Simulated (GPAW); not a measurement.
An input for GPAW 26.7.0 (BN (R3m)):

```python
import json
import numpy as np
from gpaw.mpi import world
from gpaw import GPAW

calc = GPAW('gs.gpw').fixed_density(kpts={'size': (10, 10, 10), 'gamma': True},
    nbands=29,
    convergence={'bands': 23},
    txt='nscf.txt')
calc.write('full.gpw', mode='all')
res = {}
kpts = calc.get_ibz_k_points()
res['kpts'] = kpts
res['eigenvalues'] = [calc.get_eigenvalues(kpt=k) for k in range(len(kpts))]
res['n_electrons'] = calc.get_number_of_electrons()

if world.rank == 0:
    with open('result.json', 'w') as f:
        json.dump(res, f, default=lambda x: x.tolist())
```

```sh
mpirun -n 4 gpaw python run.py
```

The stored states that it reads are on a 10×10×10 mesh. It takes space group R3m (No. 160, trigonal). Conventional cell: a = 2.502 Å, b = 2.502 Å, c = 10.119 Å, α = 90.00°, β = 90.00°, γ = 120.00°. Nearest to B lie 3 N at 1.44 Å. Nearest to N lie 3 B at 1.44 Å. Farther neighbours and most contacts between anions are not listed.

Q: How long will it take on 4 MPI ranks of Arm Neoverse V1, shared host, and how much memory?

It took 16 s; on shared hardware allow 8 s to 32 s. Peak host memory was 0.76 GiB.

[Paths, hosts, dates, memory and timing lines, banners, echoed tables and standing remarks are left out of the program output.]

[Logs are printed without paths, hosts, clocks, repeated set-up lines and the standing remarks that a program may print on its own settings, such as how far it seeks lower states.]

[Runs of the session that timed out or met a known fault of the program may be left out.]

[Hosts, paths, dates, database ids (printed as entryN), source tags and the programs' standing remarks are cut or masked in the printed files.]
